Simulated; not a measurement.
# Al_Li in LiF (Fm-3m), charge 0

How does the lattice of LiF (Fm-3m) respond to Al_Li at charge 0, and which states lie at the filling edge? The model is a cell of 54 host atoms with 1 Li taken out and 1 Al put in.

Method: plane-wave PAW DFT, PBEsol; relaxation and single points of a defect supercell.

### 1. Starting point

The cell holds 54 atoms: 26 Li, 27 F and 1 Al. Cell: a = 8.499 Å, b = 8.499 Å, c = 8.499 Å, α = 60.0°, β = 60.0°, γ = 60.0°. It derives from LiF (space group Fm-3m). Nearest the centre at fractional (0.667, 0.667, 0.333): Al51 at 0.00 Å, F28 at 2.00 Å, F34 at 2.00 Å, F32 at 2.00 Å, F44 at 2.00 Å, F46 at 2.00 Å, F50 at 2.00 Å, Li13 at 2.83 Å.

The host's dielectric constants go in as inputs: 2.09 for the electrons alone, 9.46 with the ions, from a response run on this crystal (DFPT, PBEsol) at that run's own cell.

The cell's shortest repeat is 8.5 Å.

### 2. Geometry, PBEsol

Each atom starts 0.05 Å or so off its site in a random direction: a symmetric start keeps its symmetry, and would miss off-centre moves and Jahn–Teller distortions. Forces are taken at one point at (¼, ¼, ¼).

File q0.relax/input.yaml:

```yaml
crystal:
  lattice:
    - [0.0, 6.00988155, 6.00988155]
    - [6.00988155, 0.0, 6.00988155]
    - [6.00988155, 6.00988155, 0.0]
  atoms:
    - { symbol: Li, position: [0.0, 0.0, 0.0] }
    - { symbol: F, position: [0.16666667, 0.16666667, 0.16666667] }
    - { symbol: Li, position: [0.0, 0.0, 0.33333333] }
    - { symbol: F, position: [0.16666667, 0.16666667, 0.5] }
    - { symbol: Li, position: [0.0, 0.0, 0.66666667] }
    - { symbol: F, position: [0.16666667, 0.16666667, 0.83333333] }
    - { symbol: Li, position: [0.0, 0.33333333, 0.0] }
    - { symbol: F, position: [0.16666667, 0.5, 0.16666667] }
    - { symbol: Li, position: [0.0, 0.33333333, 0.33333333] }
    - { symbol: F, position: [0.16666667, 0.5, 0.5] }
    - { symbol: Li, position: [0.0, 0.33333333, 0.66666667] }
    - { symbol: F, position: [0.16666667, 0.5, 0.83333333] }
    - { symbol: Li, position: [0.0, 0.66666667, 0.0] }
    - { symbol: F, position: [0.16666667, 0.83333333, 0.16666667] }
    - { symbol: Li, position: [0.0, 0.66666667, 0.33333333] }
    - { symbol: F, position: [0.16666667, 0.83333333, 0.5] }
    - { symbol: Li, position: [0.0, 0.66666667, 0.66666667] }
    - { symbol: F, position: [0.16666667, 0.83333333, 0.83333333] }
    - { symbol: Li, position: [0.33333333, 0.0, 0.0] }
    - { symbol: F, position: [0.5, 0.16666667, 0.16666667] }
    - { symbol: Li, position: [0.33333333, 0.0, 0.33333333] }
    - { symbol: F, position: [0.5, 0.16666667, 0.5] }
    - { symbol: Li, position: [0.33333333, 0.0, 0.66666667] }
    - { symbol: F, position: [0.5, 0.16666667, 0.83333333] }
    - { symbol: Li, position: [0.33333333, 0.33333333, 0.0] }
    - { symbol: F, position: [0.5, 0.5, 0.16666667] }
    - { symbol: Li, position: [0.33333333, 0.33333333, 0.33333333] }
    - { symbol: F, position: [0.5, 0.5, 0.5] }
    - { symbol: Li, position: [0.33333333, 0.33333333, 0.66666667] }
    - { symbol: F, position: [0.5, 0.5, 0.83333333] }
    - { symbol: Li, position: [0.33333333, 0.66666667, 0.0] }
    - { symbol: F, position: [0.5, 0.83333333, 0.16666667] }
    - { symbol: Li, position: [0.33333333, 0.66666667, 0.33333333] }
    - { symbol: F, position: [0.5, 0.83333333, 0.5] }
    - { symbol: Li, position: [0.33333333, 0.66666667, 0.66666667] }
    - { symbol: F, position: [0.5, 0.83333333, 0.83333333] }
    - { symbol: Li, position: [0.66666667, 0.0, 0.0] }
    - { symbol: F, position: [0.83333333, 0.16666667, 0.16666667] }
    - { symbol: Li, position: [0.66666667, 0.0, 0.33333333] }
    - { symbol: F, position: [0.83333333, 0.16666667, 0.5] }
    - { symbol: Li, position: [0.66666667, 0.0, 0.66666667] }
    - { symbol: F, position: [0.83333333, 0.16666667, 0.83333333] }
    - { symbol: Li, position: [0.66666667, 0.33333333, 0.0] }
    - { symbol: F, position: [0.83333333, 0.5, 0.16666667] }
    - { symbol: Li, position: [0.66666667, 0.33333333, 0.33333333] }
    - { symbol: F, position: [0.83333333, 0.5, 0.5] }
    - { symbol: Li, position: [0.66666667, 0.33333333, 0.66666667] }
    - { symbol: F, position: [0.83333333, 0.5, 0.83333333] }
    - { symbol: Li, position: [0.66666667, 0.66666667, 0.0] }
    - { symbol: F, position: [0.83333333, 0.83333333, 0.16666667] }
    - { symbol: Al, position: [0.66666667, 0.66666667, 0.33333333] }
    - { symbol: F, position: [0.83333333, 0.83333333, 0.5] }
    - { symbol: Li, position: [0.66666667, 0.66666667, 0.66666667] }
    - { symbol: F, position: [0.83333333, 0.83333333, 0.83333333] }
  host:
    repeats: [3, 3, 3]
    atoms:
      - { symbol: Li, position: [0.0, 0.0, 0.0] }
      - { symbol: F, position: [0.5, 0.5, 0.5] }
basis:
  ecutwfc: 420
  xc_grid: 2
hamiltonian:
  xc: pbesol
  pseudopotentials: { kind: paw, paw: { folder: soft_1 }, xc_functional: pbe }
kpoints:
  mp_grid: { grid: [1, 1, 1], shift: [0.25, 0.25, 0.25] }
scf:
  occupations: { method: fixed }
  max_iter: 60
output:
  forces: true
  charged_corrections:
    epsilon: 2.09
    static_epsilon: 9.46
    defect_position: [0.666667, 0.666667, 0.333333]
relax:
  f_tol: 0.02
  max_steps: 80
  random_displacement: { amplitude: 0.05, seed: 8208 }
checkpoint:
  write: "../q0.relax.run"
  compress: false
  write_wavefunctions: true
  write_every: 100000
```

Started as:

```sh
dft run input.yaml --threads 4 --pin off --max-ram 7536MiB --backend cpu --events-out ev --progress --plain --runs-dir out
```

Numbers of over 12 decimals in the logs are rounded to 6 here.

What it wrote:

```text
[... repeated set-up lines and file paths are left out, and long positions are rounded to six places ...]
Engine: dft, aarch64-unknown-linux-gnu
Pseudopotentials: kind: paw
Pseudopotential: Li, paw, valence charge 3, recommended cutoff 420 eV (normal), soft_1/Li.paw
Pseudopotential: F, paw, valence charge 7, recommended cutoff 420 eV (normal), soft_1/F.paw
Pseudopotential: Al, paw, valence charge 3, recommended cutoff 420 eV (normal), soft_1/Al.paw
Functional definition: PBEsol
  exchange = pbesol_x
  correlation = pbesol_c
Crystal: 54 atoms, lattice volume = 434.138 Å³
Basis set: ecut = 420 eV, 8441 PW (Γ), exchange–correlation on 120×120×120 points (8 copies of the dense FFT grid, shifted against one another)
Bands: 189, of which v1, the nominal top of the filled ones, is band 135 counted from 1 (134 counted from 0)
Symmetry: 1 space group operations
k-points: 1
Non-local potential: Li, projectors of the file, l = 0: 3, l = 1: 2, l = 2: 1
Non-local potential: F, projectors of the file, l = 0: 2, l = 1: 2, l = 2: 1
Non-local potential: Al, projectors of the file, l = 0: 2, l = 1: 2, l = 2: 1
PAW form: soft (Blöchl's): semilocal exchange-correlation on the pseudo side does not see the compensation charge
PAW frozen core: F, regenerated for the run's functional, and the local potential with it (the file was generated under x = pbe(κ = 0.804, μ = 0.219515), c = pbe(β = 0.066725))
PAW frozen core: Al, regenerated for the run's functional, and the local potential with it (the file was generated under x = pbe(κ = 0.804, μ = 0.219515), c = pbe(β = 0.066725))
PAW one-centre angular grid: Li, 110 points (default); XC on 64 Gauss nodes
PAW one-centre angular grid: F, 110 points (default); XC on 64 Gauss nodes
PAW one-centre angular grid: Al, 110 points (default); XC on 64 Gauss nodes
Initial density: superposition of atomic densities (chi_scale 0.1, normalization cell, long waves kept (reshape's long-wave potential 0.07 eV rms))
Initial wavefunctions: pseudopotential atomic-orbital guess
Functional: x = pbesol(κ = 0.804, μ = 0.123457), c = pbesol(β = 0.046)
SCF iter   1: F=—  HF=-27489.533016 eV  |F-HF|=—  |Δ(HF+E_count)|=         —  Δρ=6.27e-2  dr2=1.07e1  ethr=3.10e-3  ⟨swp⟩=5.0  Hψ=627  notcnv=0  defer=46
preconditioner: auto → Resta (q_TF=auto, 2.521 Å⁻¹)  ε∞=3.3  [insulator: Δε(μ)=1.453 eV  Ē_g=15.066 eV  n_scr=112 (ndim 8)  ℏωp=22.8 eV  f_vac=0.000  ε∞_Penn≈3.3]
SCF iter   2: F=—  HF=-27490.272750 eV  |F-HF|=—  |Δ(HF+E_count)|=   7.40e-1  Δρ=3.37e-2  dr2=2.69e0  ethr=3.10e-3  ⟨swp⟩=2.0  Hψ=250  notcnv=0  defer=46
SCF iter   3: F=—  HF=-27490.956879 eV  |F-HF|=—  |Δ(HF+E_count)|=   6.84e-1  Δρ=1.30e-2  dr2=4.77e-1  ethr=9.96e-4  ⟨swp⟩=2.0  Hψ=229  notcnv=0  defer=50
SCF iter   4: F=—  HF=-27490.977864 eV  |F-HF|=—  |Δ(HF+E_count)|=   2.10e-2  Δρ=2.29e-3  dr2=1.39e-2  ethr=1.77e-4  ⟨swp⟩=2.0  Hψ=228  notcnv=0  defer=51
SCF iter   5: F=—  HF=-27490.989075 eV  |F-HF|=—  |Δ(HF+E_count)|=   1.12e-2  Δρ=1.21e-3  dr2=3.69e-3  ethr=5.15e-6  ⟨swp⟩=2.0  Hψ=254  notcnv=0  defer=52
SCF iter   6: F=—  HF=-27490.989907 eV  |F-HF|=—  |Δ(HF+E_count)|=   8.32e-4  Δρ=3.10e-4  dr2=2.26e-4  ethr=1.37e-6  ⟨swp⟩=2.0  Hψ=297  notcnv=0  defer=52
SCF iter   7: F=—  HF=-27490.990056 eV  |F-HF|=—  |Δ(HF+E_count)|=   1.50e-4  Δρ=5.62e-5  dr2=7.58e-6  ethr=8.36e-8  ⟨swp⟩=2.0  Hψ=248  notcnv=0  defer=52
SCF iter   8: F=-27490.990068 eV  HF=-27490.990070 eV  |F-HF|=2.01e-6  |Δ(HF+E_count)|=   1.39e-5  Δρ=3.24e-5  dr2=2.60e-6  ethr=2.81e-9  ⟨swp⟩=3.0  Hψ=437  notcnv=0
SCF 1 converged in 8 iterations: F = -27490.990068 eV  dr2 = 2.60e-6
  greatest PAW one-centre occupation: 1.000 electrons in one spin orbital (limit 2), on the Li atom at site 32 (counted from 0), in its partial waves of l = 0
relax step   1: F+E_penalty+E_count = -27490.99006839 eV  Δ(F+E_penalty+E_count) = +0.000e0 eV  max|allowed force component| = 1.962e0 eV/Å  Δτ_max = 0.0000 Å  (8 SCF iters, dr2 threshold 1.00e-5 eV, accepted)
[... the SCF cycles and remarks between the steps are left out from here to the last step ...]
relax step   2: F+E_penalty+E_count = -27491.79422092 eV  Δ(F+E_penalty+E_count) = -8.042e-1 eV  max|allowed force component| = 1.614e0 eV/Å  Δτ_max = 0.0736 Å  (5 SCF iters, dr2 threshold 1.00e-4 eV, accepted)
relax step   3: F+E_penalty+E_count = -27492.56688230 eV  Δ(F+E_penalty+E_count) = -7.727e-1 eV  max|allowed force component| = 2.246e-1 eV/Å  Δτ_max = 0.1956 Å  (6 SCF iters, dr2 threshold 1.00e-4 eV, accepted)
relax step   4: F+E_penalty+E_count = -27492.61939479 eV  Δ(F+E_penalty+E_count) = -5.251e-2 eV  max|allowed force component| = 1.521e-2 eV/Å  Δτ_max = 0.0433 Å  (6 SCF iters, dr2 threshold 3.15e-6 eV, accepted)
relax step   5: F+E_penalty+E_count = -27492.61939534 eV  Δ(F+E_penalty+E_count) = -5.471e-7 eV  max|allowed force component| = 1.526e-2 eV/Å  Δτ_max = 0.0000 Å  (3 SCF iters, accepted)
relax step   6: F+E_penalty+E_count = -27492.61966507 eV  Δ(F+E_penalty+E_count) = -2.697e-4 eV  max|allowed force component| = 7.285e-3 eV/Å  Δτ_max = 0.0029 Å  (5 SCF iters, accepted)
relax step   7: F+E_penalty+E_count = -27492.61968905 eV  Δ(F+E_penalty+E_count) = -2.399e-5 eV  max|allowed force component| = 2.806e-3 eV/Å  Δτ_max = 0.0008 Å  (4 SCF iters, accepted)
relax step   8: F+E_penalty+E_count = -27492.61969991 eV  Δ(F+E_penalty+E_count) = -1.086e-5 eV  max|allowed force component| = 3.861e-3 eV/Å  Δτ_max = 0.0007 Å  (4 SCF iters, accepted)
relax step   9: F+E_penalty+E_count = -27492.61971784 eV  Δ(F+E_penalty+E_count) = -1.793e-5 eV  max|allowed force component| = 5.007e-3 eV/Å  Δτ_max = 0.0017 Å  (5 SCF iters, accepted)
relax step  10: F+E_penalty+E_count = -27492.61974948 eV  Δ(F+E_penalty+E_count) = -3.164e-5 eV  max|allowed force component| = 5.795e-3 eV/Å  Δτ_max = 0.0041 Å  (5 SCF iters, accepted)
relax step  11: F+E_penalty+E_count = -27492.61982438 eV  Δ(F+E_penalty+E_count) = -7.491e-5 eV  max|allowed force component| = 1.142e-2 eV/Å  Δτ_max = 0.0089 Å  (6 SCF iters, accepted)
relax step  12: F+E_penalty+E_count = -27492.61982275 eV  Δ(F+E_penalty+E_count) = +1.634e-6 eV  max|allowed force component| = 2.140e-2 eV/Å  Δτ_max = 0.0551 Å  (8 SCF iters, rejected (line search))
relax step  13: F+E_penalty+E_count = -27492.62015943 eV  Δ(F+E_penalty+E_count) = -3.350e-4 eV  max|allowed force component| = 1.973e-2 eV/Å  Δτ_max = 0.0268 Å  (7 SCF iters, accepted)
relax step  14: F+E_penalty+E_count = -27492.61507089 eV  Δ(F+E_penalty+E_count) = +5.089e-3 eV  max|allowed force component| = 1.266e-1 eV/Å  Δτ_max = 0.0980 Å  (8 SCF iters, rejected (line search))
relax step  15: F+E_penalty+E_count = -27492.62053945 eV  Δ(F+E_penalty+E_count) = -3.800e-4 eV  max|allowed force component| = 1.422e-2 eV/Å  Δτ_max = 0.0101 Å  (8 SCF iters, accepted)
relax step  16: F+E_penalty+E_count = -27492.62082035 eV  Δ(F+E_penalty+E_count) = -2.809e-4 eV  max|allowed force component| = 5.020e-2 eV/Å  Δτ_max = 0.0483 Å  (8 SCF iters, accepted)
relax step  17: F+E_penalty+E_count = -27492.58283457 eV  Δ(F+E_penalty+E_count) = +3.799e-2 eV  max|allowed force component| = 3.251e-1 eV/Å  Δτ_max = 0.0408 Å  (6 SCF iters, dr2 threshold 1.31e-6 eV, rejected (line search))
SCF iter   1: F=—  HF=-27492.621860 eV  |F-HF|=—  |Δ(HF+E_count)|=         —  Δρ=3.19e-3  dr2=2.25e-2  ethr=7.03e-5  ⟨swp⟩=5.0  Hψ=359  notcnv=0  defer=51
SCF iter   2: F=—  HF=-27492.620986 eV  |F-HF|=—  |Δ(HF+E_count)|=   8.73e-4  Δρ=1.63e-3  dr2=4.52e-3  ethr=8.34e-6  ⟨swp⟩=2.0  Hψ=200  notcnv=0  defer=52
SCF iter   3: F=—  HF=-27492.621615 eV  |F-HF|=—  |Δ(HF+E_count)|=   6.28e-4  Δρ=5.60e-4  dr2=8.68e-4  ethr=1.68e-6  ⟨swp⟩=2.0  Hψ=250  notcnv=0  defer=52
SCF iter   4: F=—  HF=-27492.621474 eV  |F-HF|=—  |Δ(HF+E_count)|=   1.41e-4  Δρ=1.10e-4  dr2=5.07e-5  ethr=3.21e-7  ⟨swp⟩=2.0  Hψ=250  notcnv=0  defer=51
SCF iter   5: F=—  HF=-27492.621831 eV  |F-HF|=—  |Δ(HF+E_count)|=   3.58e-4  Δρ=3.97e-5  dr2=4.19e-6  ethr=1.88e-8  ⟨swp⟩=2.0  Hψ=222  notcnv=0  defer=50
SCF iter   6: F=—  HF=-27492.621831 eV  |F-HF|=—  |Δ(HF+E_count)|=   3.18e-7  Δρ=1.54e-5  dr2=5.58e-7  ethr=1.55e-9  ⟨swp⟩=2.0  Hψ=246  notcnv=0  defer=50
SCF iter   7: F=-27492.621831 eV  HF=-27492.621831 eV  |F-HF|=5.69e-9  |Δ(HF+E_count)|=   1.86e-7  Δρ=3.53e-6  dr2=3.56e-8  ethr=3.70e-11  ⟨swp⟩=4.0  Hψ=464  notcnv=0
SCF 18 converged in 7 iterations: F = -27492.621831 eV  dr2 = 3.56e-8
relax step  18: F+E_penalty+E_count = -27492.62183131 eV  Δ(F+E_penalty+E_count) = -1.011e-3 eV  max|allowed force component| = 1.831e-2 eV/Å  Δτ_max = 0.0204 Å  (7 SCF iters, accepted)
NSCF: frozen V_eff on 1 k-points
the band table was solved once a step of the walk had ended and its energy, with any forces and stress, was formed, with the checks that follow a solve (929 applications of the Hamiltonian). They found nothing against the state; [...]
SCF converged after 7 iterations
Free energy (F): -27492.621831 eV
Harris-Foulkes:  -27492.621831 eV  (|F-HF|=5.69e-9)
Internal energy: -27492.621831 eV  (E = F + TS)
E sigma→0 (E₀):  -27492.621831 eV
Fermi energy:    6.873163 eV
--- Per-component energies (eV) ---
  E_band       = -2996.951155
  E_kinetic    = 5838.195647
  E_local      = -17546.272807  (includes V_loc(G=0)·N_el)
  E_nonlocal   = 1873.471924
  E_hartree    = 6126.770004
  E_xc         = -2347.976656
  E_vxc        = -3014.376240  (∫ρ·V_xc dr)
  E_paw        = -6399.681783  (= ΣΔE_a)
  E_vpaw       = -2401.523895  (= ΣTr[D̂ρ^β])
  E_aug_tail   = 0.026183  (compensation charges beyond the density's cutoff)
  E_ewald      = -15038.319435
  E_core_change = 1.165091  (= ΣΔE_core)
  E_smearing   = -0.000000  (= −TS)
  E_closure    = -0.000000  (closes the sum)
  Σ components = -27492.621831   (vs F -27492.621831, Δ=0.00e0)
--- Forces (eV/Å), atoms counted from 1 ---
  atom   1  Li    -0.00072048    -0.00024117    -0.00050493
  atom   2  F      0.00491500     0.00473839     0.00068297
  [... 25 atoms left out ...]
  atom  28  F      0.00025485     0.00106562    -0.01219283
  [... 3 atoms left out ...]
  atom  32  F      0.00351800    -0.01830852     0.00390076
  [... 1 atom left out ...]
  atom  34  F      0.00197735     0.00104211     0.00201075
  atom  35  Li    -0.00213582     0.00011238    -0.00184216
  [... 8 atoms left out ...]
  atom  44  F     -0.01460068     0.00212277     0.00228180
  [... 1 atom left out ...]
  atom  46  F      0.00144767     0.01044798     0.00291314
  atom  47  Li    -0.00091310    -0.00665707     0.00308101
  [... 2 atoms left out ...]
  atom  50  F      0.00098528     0.00140231     0.00403149
  atom  51  Al     0.00732309     0.00876983    -0.00027499
  [... 1 atom left out ...]
  atom  53  Li     0.00388193     0.00339113    -0.00048132
  [... 1 atom left out ...]
  max |Σ_I F_I| component: 1.68e-5 eV/Å
--- Band table (eV) ---
  k-point 0: bands = ["-38.9283", "-38.9068", "-38.8980", "-38.8950", [... 181 left out ...] "18.5916", "18.7486", "18.7644", "18.8843"]
--- Relaxed structure (18 steps of the walk, 15 accepted, 0 SCFs on fresh bases) ---
  F+E_penalty+E_count = -27492.62183131 eV   max|allowed force component| = 1.831e-2 eV/Å
  atoms:
    - { symbol: Li, position: [0.002095, 0.004178, -0.004366] }
    - { symbol: F, position: [0.165477, 0.167190, 0.164735] }
    [... 25 atoms left out ...]
    - { symbol: F, position: [0.483529, 0.477694, 0.525819] }
    [... 3 atoms left out ...]
    - { symbol: F, position: [0.472212, 0.862082, 0.140417] }
    [... 1 atom left out ...]
    - { symbol: F, position: [0.491023, 0.843999, 0.519589] }
    - { symbol: Li, position: [0.325649, 0.664548, 0.675034] }
    [... 8 atoms left out ...]
    - { symbol: F, position: [0.858910, 0.475868, 0.150033] }
    [... 1 atom left out ...]
    - { symbol: F, position: [0.841040, 0.494035, 0.509979] }
    - { symbol: Li, position: [0.662105, 0.322639, 0.677975] }
    [... 2 atoms left out ...]
    - { symbol: F, position: [0.852727, 0.846103, 0.157604] }
    - { symbol: Al, position: [0.669358, 0.665593, 0.337612] }
    [... 1 atom left out ...]
    - { symbol: Li, position: [0.664314, 0.668967, 0.679402] }
    [... 1 atom left out ...]
```

Wall time 52 s (4 threads of Arm Neoverse V1, shared host); peak memory 0.8 GiB; 3.2 min of CPU time.

Relaxation path:

```csv
step,energy less that of the first step (eV),largest force component (eV/Å)
1,0.0000,1.9624
2,-0.8042,1.6142
3,-1.5768,0.2246
4,-1.6293,0.0152
5,-1.6293,0.0153
6,-1.6296,0.0073
7,-1.6296,0.0028
8,-1.6296,0.0039
9,-1.6297,0.0050
10,-1.6297,0.0058
11,-1.6298,0.0114
12,-1.6298,0.0214
13,-1.6301,0.0197
14,-1.6250,0.1266
15,-1.6305,0.0142
16,-1.6308,0.0502
17,-1.5928,0.3251
18,-1.6318,0.0183
```

Relaxation steps 12, 14, 17 were tried and not accepted.

The atoms that moved most (Å, from the sites as typed, ahead of the random displacement, the mean shift of all atoms taken out):

```csv
atom,dx,dy,dz,length
F32,0.014,-0.321,0.008,0.322
F44,-0.246,0.057,0.010,0.253
F28,0.020,0.060,-0.231,0.240
F50,0.021,0.066,0.195,0.207
F34,0.181,0.067,0.012,0.193
F46,0.023,0.110,0.012,0.113
Li53,0.089,0.066,0.001,0.111
Li15,0.003,0.060,0.089,0.108
```

The largest force component ends at 0.0183 eV/Å, within the tolerance of 0.02 eV/Å. The energy fell by 1.63 eV, counted from the randomly displaced start.

Neighbours of Al51 at the end:

```csv
atom,distance (Å)
F46,2.068
F34,2.166
F50,2.187
F28,2.246
F44,2.268
F32,2.370
Li49,2.881
Li33,2.883
Li39,2.890
Li37,2.890
Li45,2.892
Li21,2.894
Li13,2.894
Li35,2.895
Li53,2.898
Li15,2.899
```

(Part 1 of 2 ends here.)

[Logs are printed without paths, hosts, clocks, repeated set-up lines and the standing remarks that a program may print on its own settings, such as how far it seeks lower states.]

[Hosts, paths, dates, database ids (printed as entryN), source tags and the programs' standing remarks are cut or masked in the printed files.]

[A defect's name tells the site on which it was built; relaxed atoms can leave that site.]

[For some hosts the program warned that the k-mesh of the response run may be too coarse for force constants and the static dielectric constant; such warnings are not shown here.]
